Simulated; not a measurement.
# V_Na in Na2MoO4 (Fd-3m), charge −1

How does the lattice of Na2MoO4 (Fd-3m) respond to V_Na at charge −1, and which states lie at the filling edge? The model is a cell of 56 host atoms with 1 Na taken out.

Method: plane-wave PAW DFT, PBEsol; relaxation and single points of a defect supercell at fixed charge in a uniform background.

## 1. Starting point

The cell holds 55 atoms: 15 Na, 8 Mo and 32 O. Its edges and angles: a = 9.086 Å, b = 9.086 Å, c = 9.086 Å, α = 90.0°, β = 90.0°, γ = 90.0°. It derives from Na2MoO4 (space group Fd-3m). Nearest the centre at fractional (0.375, 0.625, 0.875): O24 at 2.39 Å, O33 at 2.39 Å, O43 at 2.39 Å, O53 at 2.39 Å, O49 at 2.39 Å, O29 at 2.39 Å, Na7 at 3.21 Å, Na4 at 3.21 Å. The cell carries charge −1.

Known beforehand: the electronic dielectric constant, 2.94, and the static one, 6.43, from a response run on this crystal (DFPT, PBEsol) at that run's own cell.

The cell's shortest repeat is 9.1 Å.

## 2. Relaxation, PBEsol

Random displacements of about 0.05 Å break the site symmetry at the start, so that the relaxation can reach a distorted minimum if there is one. Forces are taken at one point at (¼, ¼, ¼). The cell holds 1 electron more than the neutral one, with a uniform background that keeps it neutral on the whole.

Contents of qm1.relax/input.yaml:

```yaml
crystal:
  lattice:
    - [9.08573038, 0.0, 0.0]
    - [0.0, 9.08573038, 0.0]
    - [0.0, 0.0, 9.08573038]
  atoms:
    - { symbol: Na, position: [0.125, 0.125, 0.125] }
    - { symbol: Na, position: [0.125, 0.625, 0.625] }
    - { symbol: Na, position: [0.625, 0.125, 0.625] }
    - { symbol: Na, position: [0.625, 0.625, 0.125] }
    - { symbol: Na, position: [0.125, 0.375, 0.375] }
    - { symbol: Na, position: [0.125, 0.875, 0.875] }
    - { symbol: Na, position: [0.625, 0.375, 0.875] }
    - { symbol: Na, position: [0.625, 0.875, 0.375] }
    - { symbol: Na, position: [0.375, 0.375, 0.125] }
    - { symbol: Na, position: [0.375, 0.875, 0.625] }
    - { symbol: Na, position: [0.875, 0.375, 0.625] }
    - { symbol: Na, position: [0.875, 0.875, 0.125] }
    - { symbol: Na, position: [0.375, 0.125, 0.375] }
    - { symbol: Na, position: [0.375, 0.625, 0.875] }
    - { symbol: Na, position: [0.875, 0.125, 0.875] }
    - { symbol: Na, position: [0.875, 0.625, 0.375] }
    - { symbol: Mo, position: [0.0, 0.0, 0.5] }
    - { symbol: Mo, position: [0.0, 0.5, 0.0] }
    - { symbol: Mo, position: [0.5, 0.0, 0.0] }
    - { symbol: Mo, position: [0.5, 0.5, 0.5] }
    - { symbol: Mo, position: [0.25, 0.25, 0.75] }
    - { symbol: Mo, position: [0.25, 0.75, 0.25] }
    - { symbol: Mo, position: [0.75, 0.25, 0.25] }
    - { symbol: Mo, position: [0.75, 0.75, 0.75] }
    - { symbol: O, position: [0.36275759, 0.36275759, 0.86275759] }
    - { symbol: O, position: [0.36275759, 0.86275759, 0.36275759] }
    - { symbol: O, position: [0.86275759, 0.36275759, 0.36275759] }
    - { symbol: O, position: [0.86275759, 0.86275759, 0.86275759] }
    - { symbol: O, position: [0.38724241, 0.11275759, 0.11275759] }
    - { symbol: O, position: [0.38724241, 0.61275759, 0.61275759] }
    - { symbol: O, position: [0.88724241, 0.11275759, 0.61275759] }
    - { symbol: O, position: [0.88724241, 0.61275759, 0.11275759] }
    - { symbol: O, position: [0.11275759, 0.11275759, 0.38724241] }
    - { symbol: O, position: [0.11275759, 0.61275759, 0.88724241] }
    - { symbol: O, position: [0.61275759, 0.11275759, 0.88724241] }
    - { symbol: O, position: [0.61275759, 0.61275759, 0.38724241] }
    - { symbol: O, position: [0.11275759, 0.38724241, 0.11275759] }
    - { symbol: O, position: [0.11275759, 0.88724241, 0.61275759] }
    - { symbol: O, position: [0.61275759, 0.38724241, 0.61275759] }
    - { symbol: O, position: [0.61275759, 0.88724241, 0.11275759] }
    - { symbol: O, position: [0.13724241, 0.13724241, 0.86275759] }
    - { symbol: O, position: [0.13724241, 0.63724241, 0.36275759] }
    - { symbol: O, position: [0.63724241, 0.13724241, 0.36275759] }
    - { symbol: O, position: [0.63724241, 0.63724241, 0.86275759] }
    - { symbol: O, position: [0.13724241, 0.36275759, 0.63724241] }
    - { symbol: O, position: [0.13724241, 0.86275759, 0.13724241] }
    - { symbol: O, position: [0.63724241, 0.36275759, 0.13724241] }
    - { symbol: O, position: [0.63724241, 0.86275759, 0.63724241] }
    - { symbol: O, position: [0.38724241, 0.38724241, 0.38724241] }
    - { symbol: O, position: [0.38724241, 0.88724241, 0.88724241] }
    - { symbol: O, position: [0.88724241, 0.38724241, 0.88724241] }
    - { symbol: O, position: [0.88724241, 0.88724241, 0.38724241] }
    - { symbol: O, position: [0.36275759, 0.13724241, 0.63724241] }
    - { symbol: O, position: [0.36275759, 0.63724241, 0.13724241] }
    - { symbol: O, position: [0.86275759, 0.13724241, 0.13724241] }
    - { symbol: O, position: [0.86275759, 0.63724241, 0.63724241] }
  supercell: [1, 1, 1]
  defects: [{ vacancy: 13 }]
total_charge: -1
basis:
  ecutwfc: 420
  xc_grid: 2
hamiltonian:
  xc: pbesol
kpoints:
  mp_grid: { grid: [1, 1, 1], shift: [0.25, 0.25, 0.25] }
scf:
  occupations: { method: fixed }
  max_iter: 100
output:
  forces: true
  charged_corrections: { epsilon: 2.94, static_epsilon: 6.43 }
relax:
  f_tol: 0.02
  max_steps: 80
  random_displacement: { amplitude: 0.05, seed: 5384 }
checkpoint:
  write: "../qm1.relax.run"
  compress: false
  write_wavefunctions: true
  write_every: 100000
```

Launch:

```
> dft run input.yaml --threads 4 --pin off --max-ram 7536MiB --backend cpu --events-out ev --progress --plain --runs-dir out
```

Numbers of over 12 decimals in the logs are rounded to 6 here.

Log:

```text
[... repeated set-up lines and file paths are left out, and long positions are rounded to six places ...]
Engine: dft, aarch64-unknown-linux-gnu
Pseudopotentials: kind: paw
Pseudopotential: Na, paw, valence charge 9, recommended cutoff 420 eV (normal), Na.paw
Pseudopotential: Mo, paw, valence charge 14, recommended cutoff 420 eV (normal), Mo.paw
Pseudopotential: O, paw, valence charge 6, recommended cutoff 420 eV (normal), O.paw
Functional definition: PBEsol
  exchange = pbesol_x
  correlation = pbesol_c
Crystal: 55 atoms, lattice volume = 750.032 Å³
Basis set: ecut = 420 eV, 14771 PW (Γ), exchange–correlation on 128×128×128 points (8 copies of the dense FFT grid, shifted against one another)
Bands: 275, of which v1, the nominal top of the filled ones, is band 220 counted from 1 (219 counted from 0)
Symmetry: 1 space group operations
k-points: 1
Non-local potential: Na, projectors of the file, l = 0: 3, l = 1: 2, l = 2: 1
Non-local potential: Mo, projectors of the file, l = 0: 3, l = 1: 2, l = 2: 2, l = 3: 1
Non-local potential: O, projectors of the file, l = 0: 2, l = 1: 2, l = 2: 1
PAW form: soft (Blöchl's): semilocal exchange-correlation on the pseudo side does not see the compensation charge
PAW frozen core: Na, regenerated for the run's functional, and the local potential with it (the file was generated under x = pbe(κ = 0.804, μ = 0.219515), c = pbe(β = 0.066725))
PAW frozen core: Mo, regenerated for the run's functional, and the local potential with it (the file was generated under x = pbe(κ = 0.804, μ = 0.219515), c = pbe(β = 0.066725))
PAW frozen core: O, regenerated for the run's functional, and the local potential with it (the file was generated under x = pbe(κ = 0.804, μ = 0.219515), c = pbe(β = 0.066725))
PAW one-centre angular grid: Na, 110 points (default); XC on 64 Gauss nodes
PAW one-centre angular grid: Mo, 590 points (default); XC on 64 Gauss nodes
PAW one-centre angular grid: O, 110 points (default); XC on 64 Gauss nodes
Initial density: superposition of atomic densities (neutral atoms scaled as one to the charged cell's electrons: chi_scale 0, normalization atom), corrected by the library's trained network
Initial wavefunctions: pseudopotential atomic-orbital guess
Functional: x = pbesol(κ = 0.804, μ = 0.123457), c = pbesol(β = 0.046)
SCF iter   1: F=—  HF=-79289.133889 eV  |F-HF|=—  |Δ(HF+E_count)|=         —  Δρ=1.62e-2  dr2=1.61e0  ethr=1.77e-3  ⟨swp⟩=4.0  Hψ=801  notcnv=0  defer=49
preconditioner: auto → Resta (q_TF=auto, 2.496 Å⁻¹)  ε∞=3.7  [insulator: Δε(μ)=3.621 eV  Ē_g=15.439 eV  n_scr=202 (ndim 8)  ℏωp=25.2 eV  f_vac=0.063  ε∞_Penn≈3.7]
SCF iter   2: F=—  HF=-79288.805080 eV  |F-HF|=—  |Δ(HF+E_count)|=   3.29e-1  Δρ=7.06e-3  dr2=4.96e-1  ethr=3.67e-4  ⟨swp⟩=2.0  Hψ=417  notcnv=0  defer=53
SCF iter   3: F=—  HF=-79288.720594 eV  |F-HF|=—  |Δ(HF+E_count)|=   8.45e-2  Δρ=2.38e-3  dr2=4.49e-2  ethr=1.13e-4  ⟨swp⟩=2.0  Hψ=324  notcnv=0  defer=53
SCF iter   4: F=—  HF=-79288.711761 eV  |F-HF|=—  |Δ(HF+E_count)|=   8.83e-3  Δρ=8.96e-4  dr2=8.43e-3  ethr=1.02e-5  ⟨swp⟩=2.0  Hψ=328  notcnv=0  defer=53
SCF iter   5: F=—  HF=-79288.718807 eV  |F-HF|=—  |Δ(HF+E_count)|=   7.05e-3  Δρ=6.96e-4  dr2=4.33e-3  ethr=1.92e-6  ⟨swp⟩=2.0  Hψ=402  notcnv=0  defer=53
SCF iter   6: F=—  HF=-79288.718206 eV  |F-HF|=—  |Δ(HF+E_count)|=   6.01e-4  Δρ=1.46e-4  dr2=1.66e-4  ethr=9.83e-7  ⟨swp⟩=2.0  Hψ=325  notcnv=0  defer=53
SCF iter   7: F=—  HF=-79288.718240 eV  |F-HF|=—  |Δ(HF+E_count)|=   3.46e-5  Δρ=9.34e-5  dr2=6.45e-5  ethr=3.78e-8  ⟨swp⟩=2.0  Hψ=353  notcnv=0  defer=53
SCF iter   8: F=—  HF=-79288.718259 eV  |F-HF|=—  |Δ(HF+E_count)|=   1.89e-5  Δρ=4.63e-5  dr2=1.55e-5  ethr=1.47e-8  ⟨swp⟩=2.0  Hψ=325  notcnv=0  defer=53
SCF iter   9: F=-79288.718264 eV  HF=-79288.718264 eV  |F-HF|=8.16e-9  |Δ(HF+E_count)|=   4.55e-6  Δρ=1.61e-5  dr2=1.83e-6  ethr=2.27e-9  ⟨swp⟩=3.0  Hψ=719  notcnv=0
SCF 1 converged in 9 iterations: F = -79288.718264 eV  dr2 = 1.83e-6
  greatest PAW one-centre occupation: 0.999 electrons in one spin orbital (limit 2), on the Na atom at site 11 (counted from 0), in its partial waves of l = 0
relax step   1: F+E_penalty+E_count = -79288.71826378 eV  Δ(F+E_penalty+E_count) = +0.000e0 eV  max|allowed force component| = 4.345e0 eV/Å  Δτ_max = 0.0000 Å  (9 SCF iters, dr2 threshold 1.00e-5 eV, accepted)
[... the SCF cycles and remarks between the steps are left out from here to the last step ...]
relax step   2: F+E_penalty+E_count = -79290.47833053 eV  Δ(F+E_penalty+E_count) = -1.760e0 eV  max|allowed force component| = 9.391e-1 eV/Å  Δτ_max = 0.1284 Å  (7 SCF iters, dr2 threshold 1.00e-4 eV, accepted)
relax step   3: F+E_penalty+E_count = -79290.65585061 eV  Δ(F+E_penalty+E_count) = -1.775e-1 eV  max|allowed force component| = 3.294e-2 eV/Å  Δτ_max = 0.1064 Å  (6 SCF iters, dr2 threshold 5.51e-5 eV, accepted)
relax step   4: F+E_penalty+E_count = -79290.65586648 eV  Δ(F+E_penalty+E_count) = -1.588e-5 eV  max|allowed force component| = 3.299e-2 eV/Å  Δτ_max = 0.0000 Å  (7 SCF iters, accepted)
SCF iter   1: F=—  HF=-79290.652292 eV  |F-HF|=—  |Δ(HF+E_count)|=         —  Δρ=6.87e-4  dr2=2.02e-3  ethr=1.09e-5  ⟨swp⟩=5.0  Hψ=487  notcnv=0  defer=53
SCF iter   2: F=—  HF=-79290.652001 eV  |F-HF|=—  |Δ(HF+E_count)|=   2.91e-4  Δρ=3.84e-4  dr2=6.15e-4  ethr=4.58e-7  ⟨swp⟩=2.0  Hψ=466  notcnv=0  defer=53
SCF iter   3: F=—  HF=-79290.651899 eV  |F-HF|=—  |Δ(HF+E_count)|=   1.02e-4  Δρ=2.11e-4  dr2=2.65e-4  ethr=1.40e-7  ⟨swp⟩=2.0  Hψ=355  notcnv=0  defer=39
SCF iter   4: F=—  HF=-79290.651853 eV  |F-HF|=—  |Δ(HF+E_count)|=   4.63e-5  Δρ=2.92e-5  dr2=5.66e-6  ethr=6.02e-8  ⟨swp⟩=2.0  Hψ=408  notcnv=0  defer=39
SCF iter   5: F=—  HF=-79290.656851 eV  |F-HF|=—  |Δ(HF+E_count)|=   5.00e-3  Δρ=3.27e-5  dr2=7.14e-6  ethr=1.29e-9  ⟨swp⟩=3.0  Hψ=477  notcnv=0  defer=39
SCF iter   6: F=—  HF=-79290.656851 eV  |F-HF|=—  |Δ(HF+E_count)|=   9.48e-8  Δρ=9.45e-6  dr2=6.86e-7  ethr=1.29e-9  ⟨swp⟩=2.0  Hψ=334  notcnv=0  defer=39
SCF iter   7: F=—  HF=-79290.656852 eV  |F-HF|=—  |Δ(HF+E_count)|=   4.91e-7  Δρ=6.19e-6  dr2=2.88e-7  ethr=1.56e-10  ⟨swp⟩=2.0  Hψ=436  notcnv=0  defer=39
SCF iter   8: F=—  HF=-79290.656852 eV  |F-HF|=—  |Δ(HF+E_count)|=   1.62e-8  Δρ=4.16e-6  dr2=1.41e-7  ethr=6.54e-11  ⟨swp⟩=2.0  Hψ=364  notcnv=0  defer=39
SCF iter   9: F=-79290.656852 eV  HF=-79290.656852 eV  |F-HF|=5.66e-9  |Δ(HF+E_count)|=   2.08e-8  Δρ=9.97e-7  dr2=9.94e-9  ethr=2.27e-11  ⟨swp⟩=3.0  Hψ=627  notcnv=0
SCF 5 converged in 9 iterations: F = -79290.656852 eV  dr2 = 9.94e-9
relax step   5: F+E_penalty+E_count = -79290.65685152 eV  Δ(F+E_penalty+E_count) = -9.850e-4 eV  max|allowed force component| = 1.091e-2 eV/Å  Δτ_max = 0.0089 Å  (9 SCF iters, accepted)
NSCF: frozen V_eff on 1 k-points
the band table was solved once a step of the walk had ended and its energy, with any forces and stress, was formed, with the checks that follow a solve (1076 applications of the Hamiltonian). They found nothing against the state; [...]
SCF converged after 9 iterations
Free energy (F): -79290.656852 eV
Harris-Foulkes:  -79290.656852 eV  (|F-HF|=5.66e-9)
Internal energy: -79290.656852 eV  (E = F + TS)
E sigma→0 (E₀):  -79290.656852 eV
Fermi energy:    3.953808 eV
--- Per-component energies (eV) ---
  E_band       = -5462.721851
  E_kinetic    = 10912.372496
  E_local      = -41748.503642  (includes V_loc(G=0)·N_el)
  E_nonlocal   = 4430.178207
  E_hartree    = 14684.274780
  E_xc         = -4359.390066
  E_vxc        = -5552.574937  (∫ρ·V_xc dr)
  E_paw        = -33815.812177  (= ΣΔE_a)
  E_vpaw       = -2872.824091  (= ΣTr[D̂ρ^β])
  E_aug_tail   = 0.080116  (compensation charges beyond the density's cutoff)
  E_ewald      = -29397.480580
  E_core_change = 3.624014  (= ΣΔE_core)
  E_smearing   = -0.000000  (= −TS)
  E_closure    = -0.000000  (closes the sum)
  E_deformation_potential = -13.655830  (in the stress; not in F)
  Σ components = -79290.656852   (vs F -79290.656852, Δ=0.00e0)
--- Forces (eV/Å), atoms counted from 1 ---
  atom   1  Na     0.00057217     0.00065446     0.00041298
  atom   2  Na     0.00243264    -0.00104371     0.00239727
  [... 1 atom left out ...]
  atom   4  Na    -0.00287978     0.00201454    -0.00181155
  [... 4 atoms left out ...]
  atom   9  Na    -0.00305372     0.00330323    -0.00397497
  atom  10  Na     0.00165925    -0.00311348     0.00190099
  [... 13 atoms left out ...]
  atom  24  O     -0.00379234     0.00159137    -0.00404435
  [... 4 atoms left out ...]
  atom  29  O      0.00504101    -0.00203946     0.00314865
  [... 3 atoms left out ...]
  atom  33  O      0.00323743    -0.00108941     0.00410538
  [... 9 atoms left out ...]
  atom  43  O     -0.00273445     0.00101055    -0.00474109
  [... 5 atoms left out ...]
  atom  49  O      0.00445818    -0.00203260     0.00424673
  [... 3 atoms left out ...]
  atom  53  O     -0.00464213     0.00202468    -0.00402715
  [... 2 atoms left out ...]
  max |Σ_I F_I| component: 1.85e-5 eV/Å
--- Charged-cell corrections in eV (Makov–Payne, q = -1.000 e, ε = 6.430) ---
  F (periodic)     = -79290.656852  (uncorrected; the corrections below are reported, never added to it)
  E_corr1          = +0.349668  (monopole, q²α_M/2εL)
  F Makov-Payne    = -79290.307184  (F + E_corr1; no measured alignment; for a localised charge, not one spread in a band: unchecked)
  no potential alignment in this run, which stands beside a crystal: run the host's input off dft write-host-input, and read the two finished runs by dft place-levels (neither reads a slab, a wire or a sheet, whose cell leaves a vacuum)
--- Band table (eV) ---
  k-point 0: bands = ["-56.2931", "-56.2924", "-56.1792", "-56.1790", [... 267 left out ...] "13.8450", "14.0796", "14.1143", "14.1923"]
--- Relaxed structure (5 steps of the walk, 5 accepted, 0 SCFs on fresh bases) ---
  F+E_penalty+E_count = -79290.65685152 eV   max|allowed force component| = 1.091e-2 eV/Å
  atoms:
    - { symbol: Na, position: [0.126276, 0.125146, 0.124025] }
    - { symbol: Na, position: [0.135254, 0.619251, 0.635621] }
    [... 1 atom left out ...]
    - { symbol: Na, position: [0.614750, 0.631027, 0.115034] }
    [... 4 atoms left out ...]
    - { symbol: Na, position: [0.369140, 0.385376, 0.115138] }
    - { symbol: Na, position: [0.380883, 0.864913, 0.635641] }
    [... 13 atoms left out ...]
    - { symbol: O, position: [0.360442, 0.349060, 0.860851] }
    [... 4 atoms left out ...]
    - { symbol: O, position: [0.389519, 0.610600, 0.599128] }
    [... 3 atoms left out ...]
    - { symbol: O, position: [0.098834, 0.610645, 0.889865] }
    [... 9 atoms left out ...]
    - { symbol: O, position: [0.651122, 0.639727, 0.860807] }
    [... 5 atoms left out ...]
    - { symbol: O, position: [0.389516, 0.901270, 0.889859] }
    [... 3 atoms left out ...]
    - { symbol: O, position: [0.360475, 0.639704, 0.151580] }
    [... 2 atoms left out ...]
```

Wall time 47 s (4 threads of Arm Neoverse V1, shared host); peak memory 1.4 GiB.

The steps of the relaxation:

| step | energy less that of the first step (eV) | largest force component (eV/Å) |
| --- | --- | --- |
| 1 | 0.0000 | 4.3450 |
| 2 | -1.7601 | 0.9391 |
| 3 | -1.9376 | 0.0329 |
| 4 | -1.9376 | 0.0330 |
| 5 | -1.9386 | 0.0109 |

The atoms that moved most (Å, from the sites as typed, ahead of the random displacement, the mean shift of all atoms taken out):

| atom | dx | dy | dz | length |
| --- | --- | --- | --- | --- |
| Na7 | -0.094 | 0.093 | -0.054 | 0.143 |
| Na6 | 0.093 | -0.093 | 0.054 | 0.143 |
| Na2 | 0.093 | -0.054 | 0.093 | 0.143 |
| Na10 | 0.054 | -0.093 | 0.094 | 0.142 |
| Na4 | -0.093 | 0.053 | -0.094 | 0.142 |
| Na9 | -0.053 | 0.093 | -0.093 | 0.142 |
| O53 | -0.021 | 0.021 | 0.127 | 0.131 |
| O29 | 0.021 | -0.021 | -0.127 | 0.130 |

The largest force component ends at 0.0109 eV/Å, within the tolerance of 0.02 eV/Å. The energy fell by 1.94 eV, counted from the randomly displaced start.

The atoms nearest to the centre after the run:

| atom | distance (Å) |
| --- | --- |
| O29 | 2.513 |
| O24 | 2.514 |
| O43 | 2.516 |
| O33 | 2.516 |
| O49 | 2.517 |
| O53 | 2.520 |
| Na2 | 3.079 |
| Na7 | 3.079 |
| Na10 | 3.080 |
| Na6 | 3.082 |
| Na9 | 3.083 |
| Na4 | 3.083 |

(Part 1 of 2 ends here.)

[Logs are printed without paths, hosts, clocks, repeated set-up lines and the standing remarks that a program may print on its own settings, such as how far it seeks lower states.]

[Hosts, paths, dates, database ids (printed as entryN), source tags and the programs' standing remarks are cut or masked in the printed files.]

[A defect's name tells the site on which it was built; relaxed atoms can leave that site.]

[For some hosts the program warned that the k-mesh of the response run may be too coarse for force constants and the static dielectric constant; such warnings are not shown here.]
